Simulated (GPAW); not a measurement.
Computed results, one entry a study.

```
KI: optical spectrum from first principles
1.0
     0.00000    3.53277    3.53277
     3.53277    0.00000    3.53277
     3.53277    3.53277    0.00000
I K
1 1
Direct
  0.50000 0.50000 0.50000
  0.00000 0.00000 0.00000
# method: DFT, PBE, plane-wave PAW (GPAW data sets), scalar-relativistic, RPA, optical limit
# program: GPAW 26.7.0
# settings: response mesh 9×9×9, line width 0.15 eV, local field cutoff 50 eV, cutoff 500 eV, RPA kernel
# cost: 1 run, 16 s in all on 1 thread of Arm Neoverse V1, shared host (the runs of this entry)
# notes: Excitons and phonon-assisted transitions are missing; PBE gaps are as a rule too small, which pulls the onset down and ε∞ up. Distinct maxima of Im ε, read by a parabola through the highest points, lie at 5.05 eV (1.2), 6.31 eV (3.7), 7.98 eV (2.7) and 9.50 eV (2.8). Spin-orbit coupling is left out although heavy atoms are present.
# electronic dielectric constant ε∞, mean over x, y and z (by symmetry where fewer were run) (RPA): 2.61
# main peak of Im epsilon, first axis: 6.31 eV
```

[Machine, clock and banner lines and Python warnings are left out of the logs.]

[Logs are printed without paths, hosts, clocks, repeated set-up lines and the standing remarks that a program may print on its own settings, such as how far it seeks lower states.]

[Hosts, paths, dates, database ids (printed as entryN), source tags and the programs' standing remarks are cut or masked in the printed files.]
